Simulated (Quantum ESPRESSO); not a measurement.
# How uniaxial strain moves the moments of CrTe

Aim: follow moments and order energies of CrTe with uniaxial strain.

Program: Quantum ESPRESSO 7.5. Level of theory: LDA with U = 2.8 eV on Cr d (ortho-atomic projectors); plane waves with GBRV 1.5 LDA potentials, no spin-orbit coupling. Results are calculated unless marked as measured.

**1. The structure**

It takes space group P6_3/mmc (No. 194, hexagonal). Conventional cell: a = 3.981 Å, b = 3.981 Å, c = 6.211 Å, α = 90.00°, β = 90.00°, γ = 120.00°. Cr has 6 Te at 2.77 Å and 2 Cr at 3.11 Å nearest. Nearest to Te lie 6 Cr at 2.77 Å. Farther neighbours and most contacts between anions are not listed.

The cell comes from the Crystallography Open Database.

**2. Factor along z 0.94, ferro ++**

Lengths along Cartesian z scale by the factor. Atoms keep their fractional places. Seeded atoms are those given a starting moment.

Input file pw.in:

```
&CONTROL
  calculation = 'scf'
  prefix = 'pwscf'
  outdir = './tmp'
  pseudo_dir = './pseudo'
  disk_io = 'nowf'
  tprnfor = .true.
  tstress = .true.
/
&SYSTEM
  ibrav = 0
  nat = 4
  ntyp = 2
  ecutwfc = 40
  ecutrho = 280
  nbnd = 31
  occupations = 'smearing'
  smearing = 'fd'
  degauss = 0.00367493
  nspin = 2
  starting_magnetization(1) = 0.2143
  starting_magnetization(2) = 0
/
&ELECTRONS
  conv_thr = 8d-09
  electron_maxstep = 150
  mixing_beta = 0.3
/
ATOMIC_SPECIES
Cr     51.9961 cr_lda_v1.5.uspp.F.UPF
Te    127.6000 te_lda_v1.uspp.F.UPF
CELL_PARAMETERS bohr
   7.5229997021    0.0000000000    0.0000000000
  -3.7614998511    6.5151088548    0.0000000000
   0.0000000000    0.0000000000   11.0328636224
ATOMIC_POSITIONS crystal
Cr      0.0000000000    0.0000000000    0.0000000000
Cr      0.0000000000    0.0000000000    0.5000000000
Te      0.3333333333    0.6666666667    0.2500000000
Te      0.6666666667    0.3333333333    0.7500000000
K_POINTS automatic
6 6 6 0 0 0
HUBBARD {ortho-atomic}
U Cr-3d 2.8000
```

Launch:

```sh
$ OMP_NUM_THREADS=1 mpirun -n 2 pw.x -nk 2 -in pw.in > pw.out
```

What it wrote:

```text
Program PWSCF v.7.5 starts

     Message from routine setup:
     using ibrav=0 with symmetry is DISCOURAGED, use correct ibrav instead

     K-points division:     npool     =       2
     Subspace diagonalization in iterative solution of the eigenvalue problem:

     bravais-lattice index     =            0
     lattice parameter (alat)  =       7.5230  a.u.
     unit-cell volume          =     540.7555 (a.u.)^3
     number of atoms/cell      =            4
     number of atomic types    =            2
     number of electrons       =        40.00
     number of Kohn-Sham states=           31
     kinetic-energy cutoff     =      40.0000  Ry
     charge density cutoff     =     280.0000  Ry
     scf convergence threshold =      8.0E-09
     mixing beta               =       0.3000
     number of iterations used =            8  plain     mixing
     Exchange-correlation= SLA  PZ   NOGX NOGC
                           (   1   1   0   0   0   0   0)
     Hubbard projectors: ortho-atomic
     Hubbard parameters of DFT+U (Dudarev formulation) in eV:
     U(Cr-3d) =  2.8000

     Internal variables: lda_plus_u =T, lda_plus_u_kind = 0

     Internal variables: orbital_resolved =F, hub_pot_fix =F, apply_U = F

     celldm(1)=   7.523000  celldm(2)=   0.000000  celldm(3)=   0.000000
     celldm(4)=   0.000000  celldm(5)=   0.000000  celldm(6)=   0.000000

     crystal axes: (cart. coord. in units of alat)
               a(1) = (   1.000000   0.000000   0.000000 )
               a(2) = (  -0.500000   0.866025   0.000000 )
               a(3) = (   0.000000   0.000000   1.466551 )

     reciprocal axes: (cart. coord. in units 2 pi/alat)
               b(1) = (  1.000000  0.577350 -0.000000 )
               b(2) = (  0.000000  1.154701  0.000000 )
               b(3) = (  0.000000 -0.000000  0.681872 )

     PseudoPot. # 1 for Cr read from file:
     cr_lda_v1.5.uspp.F.UPF
     Pseudo is Ultrasoft + core correction, Zval = 14.0

     PseudoPot. # 2 for Te read from file:
     te_lda_v1.uspp.F.UPF
     Pseudo is Ultrasoft + core correction, Zval =  6.0

     atomic species   valence    mass     pseudopotential
     Cr               14.00    51.99610     Cr( 1.00)
     Te                6.00   127.60000     Te( 1.00)

     Starting magnetic structure
     atomic species   magnetization
     Cr              0.214
     Te              0.000

     24 Sym. Ops., with inversion, found (12 have fractional translation)

   Cartesian axes

     site n.     atom                  positions (alat units)
         1        Cr     tau(   1) = (   0.0000000   0.0000000   0.0000000  )
         2        Cr     tau(   2) = (   0.0000000   0.0000000   0.7332756  )
         3        Te     tau(   3) = (  -0.0000000   0.5773503   0.3666378  )
         4        Te     tau(   4) = (   0.5000000   0.2886751   1.0999133  )

     number of k points=    28  Fermi-Dirac smearing, width (Ry)=  0.0037
                       cart. coord. in units 2pi/alat
        k(    1) = (   0.0000000   0.0000000   0.0000000), wk =   0.0046296
        k(    2) = (   0.0000000   0.0000000   0.1136453), wk =   0.0092593
        k(    3) = (   0.0000000   0.0000000   0.2272906), wk =   0.0092593
        k(    4) = (   0.0000000   0.0000000  -0.3409360), wk =   0.0046296
        k(    5) = (   0.0000000   0.1924501   0.0000000), wk =   0.0277778
        [... 23 further k-points ...]

     Dense  grid:    42665 G-vectors     FFT dimensions: (  45,  45,  60)

     Smooth grid:    18453 G-vectors     FFT dimensions: (  32,  32,  48)

     Check: negative core charge=   -0.000002
     Generating pointlists ...
     new r_m :   0.2821 (alat units)  2.1224 (a.u.) for type    1
     new r_m :   0.2821 (alat units)  2.1224 (a.u.) for type    2

     Initial potential from superposition of free atoms

     starting charge      37.9996, renormalised to      40.0000

     negative rho (up, down):  1.332E-03 8.579E-04

     STARTING HUBBARD OCCUPATIONS:

     =================== HUBBARD OCCUPATIONS ===================
     ------------------------ ATOM    1 ------------------------
     Tr[ns(  1)] (up, down, total) =   3.40000  0.00000  3.40000
     Atomic magnetic moment for atom   1 =   3.40000
     [... lines left out ...]
     ------------------------ ATOM    2 ------------------------
     Tr[ns(  2)] (up, down, total) =   3.40000  0.00000  3.40000
     Atomic magnetic moment for atom   2 =   3.40000
     [... lines left out ...]
     Number of occupied Hubbard levels =    6.8000

     Atomic wfc used for Hubbard projectors are orthogonalized

     Starting wfcs are   28 randomized atomic wfcs +    3 random wfcs

     Self-consistent Calculation

     iteration #  1     ecut=    40.00 Ry     beta= 0.30
     Davidson diagonalization with overlap
     ethr =  1.00E-02,  avg # of iterations =  5.6

     =================== HUBBARD OCCUPATIONS ===================
     ------------------------ ATOM    1 ------------------------
     Tr[ns(  1)] (up, down, total) =   3.50645  0.45262  3.95908
     Atomic magnetic moment for atom   1 =   3.05383
     [... lines left out ...]
     ------------------------ ATOM    2 ------------------------
     Tr[ns(  2)] (up, down, total) =   3.50645  0.45262  3.95908
     Atomic magnetic moment for atom   2 =   3.05383
     [... lines left out ...]
     Number of occupied Hubbard levels =    7.9182

     negative rho (up, down):  8.674E-04 1.543E-03

     total energy              =    -403.27605981 Ry
     estimated scf accuracy    <       1.76749748 Ry

     total magnetization       =     6.34 Bohr mag/cell
     absolute magnetization    =     6.50 Bohr mag/cell

     iteration #  2     ecut=    40.00 Ry     beta= 0.30
     Davidson diagonalization with overlap
     ethr =  4.42E-03,  avg # of iterations =  2.4

     negative rho (up, down):  2.519E-04 1.834E-03

     total energy              =    -403.69794449 Ry
     estimated scf accuracy    <       0.48069936 Ry

     total magnetization       =     7.18 Bohr mag/cell
     absolute magnetization    =     7.72 Bohr mag/cell

     [... further iterations left out ...]

     iteration # 11     ecut=    40.00 Ry     beta= 0.30
     Davidson diagonalization with overlap
     ethr =  1.11E-10,  avg # of iterations =  3.8

     negative rho (up, down):  0.000E+00 8.666E-03

     total energy              =    -403.78495153 Ry
     estimated scf accuracy    <       0.00000005 Ry

     total magnetization       =     7.85 Bohr mag/cell
     absolute magnetization    =     8.45 Bohr mag/cell

     iteration # 12     ecut=    40.00 Ry     beta= 0.30
     Davidson diagonalization with overlap
     ethr =  1.11E-10,  avg # of iterations =  2.0

     negative rho (up, down):  0.000E+00 8.666E-03

     Magnetic moment per site  (integrated on atomic sphere of radius R)
     atom   1 (R=0.282)  charge= 12.6377  magn=  3.6932
     atom   2 (R=0.282)  charge= 12.6377  magn=  3.6932
     atom   3 (R=0.282)  charge=  3.3509  magn= -0.1191
     atom   4 (R=0.282)  charge=  3.3509  magn= -0.1191

     End of self-consistent calculation

     =================== HUBBARD OCCUPATIONS ===================
     ------------------------ ATOM    1 ------------------------
     Tr[ns(  1)] (up, down, total) =   4.36986  0.34581  4.71567
     Atomic magnetic moment for atom   1 =   4.02405
     [... lines left out ...]
     ------------------------ ATOM    2 ------------------------
     Tr[ns(  2)] (up, down, total) =   4.36986  0.34581  4.71567
     Atomic magnetic moment for atom   2 =   4.02405
     [... lines left out ...]
     Number of occupied Hubbard levels =    9.4313

     [... lines left out ...]
     the Fermi energy is    11.8451 ev

!    total energy              =    -403.78495154 Ry
     estimated scf accuracy    <          2.0E-10 Ry
     smearing contrib. (-TS)   =      -0.00119446 Ry
     internal energy E=F+TS    =    -403.78375708 Ry

     The total energy is F=E-TS. E is the sum of the following terms:
     one-electron contribution =    -216.50043876 Ry
     hartree contribution      =     125.29106780 Ry
     xc contribution           =     -74.08765432 Ry
     ewald contribution        =    -238.65740903 Ry
     Hubbard energy            =       0.17067723 Ry

     total magnetization       =     7.85 Bohr mag/cell
     absolute magnetization    =     8.45 Bohr mag/cell

     convergence has been achieved in  12 iterations

     negative rho (up, down):  0.000E+00 8.666E-03

     Forces acting on atoms (cartesian axes, Ry/au):

     atom    1 type  1   force =    -0.00000000    0.00000000    0.00000000
     atom    2 type  1   force =     0.00000000    0.00000000    0.00000000
     atom    3 type  2   force =     0.00000000    0.00000000    0.00000000
     atom    4 type  2   force =     0.00000000   -0.00000000   -0.00000000

     Total force =     0.000000     Total SCF correction =     0.000000

     Computing stress (Cartesian axis) and pressure

     negative rho (up, down):  0.000E+00 8.666E-03
          total   stress  (Ry/bohr**3)                   (kbar)     P=      113.14
   0.00071571   0.00000000   0.00000000          105.28        0.00        0.00
   0.00000000   0.00071571   0.00000000            0.00      105.28        0.00
   0.00000000   0.00000000   0.00087597            0.00        0.00      128.86

=------------------------------------------------------------------------------=
   JOB DONE.
=------------------------------------------------------------------------------=
```

It took 41 s on 2 MPI ranks of Arm Neoverse V2, shared host; peak memory 0.41 GiB; 82 s of CPU time.

Spin moment in the atom's sphere by atom:

```tsv
atom	spin moment in the atom's sphere (μB)
Cr1	3.69
Cr2	3.69
Te3	-0.12
Te4	-0.12
```

Numbers from this step:

- smearing term TS: 0.01625 eV
- pressure: 11.31 GPa
- magnetization: 7.851 μB
- absolute magnetization: 8.449 μB
- final state: ferromagnetic

**3. Factor along z 0.94, antiferro +-**

Input file pw.in:

```
&CONTROL
  calculation = 'scf'
  prefix = 'pwscf'
  outdir = './tmp'
  pseudo_dir = './pseudo'
  disk_io = 'nowf'
  tprnfor = .true.
  tstress = .true.
/
&SYSTEM
  ibrav = 0
  nat = 4
  ntyp = 3
  ecutwfc = 40
  ecutrho = 280
  nbnd = 28
  occupations = 'smearing'
  smearing = 'fd'
  degauss = 0.00367493
  nspin = 2
  starting_magnetization(1) = 0.2143
  starting_magnetization(2) = -0.2143
  starting_magnetization(3) = 0
/
&ELECTRONS
  conv_thr = 8d-09
  electron_maxstep = 150
  mixing_beta = 0.3
/
ATOMIC_SPECIES
Cr1    51.9961 cr_lda_v1.5.uspp.F.UPF
Cr2    51.9961 cr_lda_v1.5.uspp.F.UPF
Te    127.6000 te_lda_v1.uspp.F.UPF
CELL_PARAMETERS bohr
   7.5229997021    0.0000000000    0.0000000000
  -3.7614998511    6.5151088548    0.0000000000
   0.0000000000    0.0000000000   11.0328636224
ATOMIC_POSITIONS crystal
Cr1     0.0000000000    0.0000000000    0.0000000000
Cr2     0.0000000000    0.0000000000    0.5000000000
Te      0.3333333333    0.6666666667    0.2500000000
Te      0.6666666667    0.3333333333    0.7500000000
K_POINTS automatic
6 6 6 0 0 0
HUBBARD {ortho-atomic}
U Cr1-3d 2.8000
U Cr2-3d 2.8000
```

What it wrote:

```text
     [... lines left out ...]
Program PWSCF v.7.5 starts
     [... lines left out ...]
     number of atoms/cell      =            4
     [... lines left out ...]
     number of electrons       =        40.00
     number of Kohn-Sham states=           28
     kinetic-energy cutoff     =      40.0000  Ry
     charge density cutoff     =     280.0000  Ry
     scf convergence threshold =      8.0E-09
     [... lines left out ...]
     12 Sym. Ops., with inversion, found
     [... lines left out ...]
     number of k points=    34  Fermi-Dirac smearing, width (Ry)=  0.0037
     [... lines left out ...]
     iteration # 13     ecut=    40.00 Ry     beta= 0.30
     [... lines left out ...]
     Magnetic moment per site  (integrated on atomic sphere of radius R)
     atom   1 (R=0.282)  charge= 12.6258  magn=  3.5705
     atom   2 (R=0.282)  charge= 12.6256  magn= -3.5704
     atom   3 (R=0.282)  charge=  3.3389  magn=  0.0000
     atom   4 (R=0.282)  charge=  3.3389  magn=  0.0000
     [... lines left out ...]
     Tr[ns(  1)] (up, down, total) =   4.30620  0.41569  4.72189
     [... lines left out ...]
     Tr[ns(  2)] (up, down, total) =   0.41571  4.30607  4.72178
     [... lines left out ...]
     the Fermi energy is    11.6006 ev
!    total energy              =    -403.76534159 Ry
     estimated scf accuracy    <          6.6E-09 Ry
     smearing contrib. (-TS)   =      -0.00191365 Ry
     [... lines left out ...]
     total magnetization       =     0.00 Bohr mag/cell
     absolute magnetization    =     7.96 Bohr mag/cell
     convergence has been achieved in  13 iterations
     [... lines left out ...]
     Total force =     0.000003     Total SCF correction =     0.000103
     [... lines left out ...]
          total   stress  (Ry/bohr**3)                   (kbar)     P=       88.25
     [... lines left out ...]
```

Run time: 47 s. Hardware: 2 MPI ranks; peak memory 0.43 GiB; 93 s of CPU time.

Spin moment in the atom's sphere by atom:

```tsv
atom	spin moment in the atom's sphere (μB)
Cr1	3.57
Cr2	-3.57
Te3	0.00
Te4	0.00
```

Numbers from this step:

* smearing term TS: 0.02604 eV
* pressure: 8.825 GPa
* magnetization: 0 μB
* absolute magnetization: 7.959 μB
* final state: antiferromagnetic

(Continued in part 2 of 2.)

[Logs and program files are shortened in this print: banners, set-up blocks, solver, clock and traceback lines can be left out without a mark of their own.]

[Logs are printed without paths, hosts, clocks, repeated set-up lines and the standing remarks that a program may print on its own settings, such as how far it seeks lower states.]

[Hosts, paths, dates, database ids (printed as entryN), source tags and the programs' standing remarks are cut or masked in the printed files.]

[Where a cell is said to come from a database of computed structures, the database is the Materials Project.]
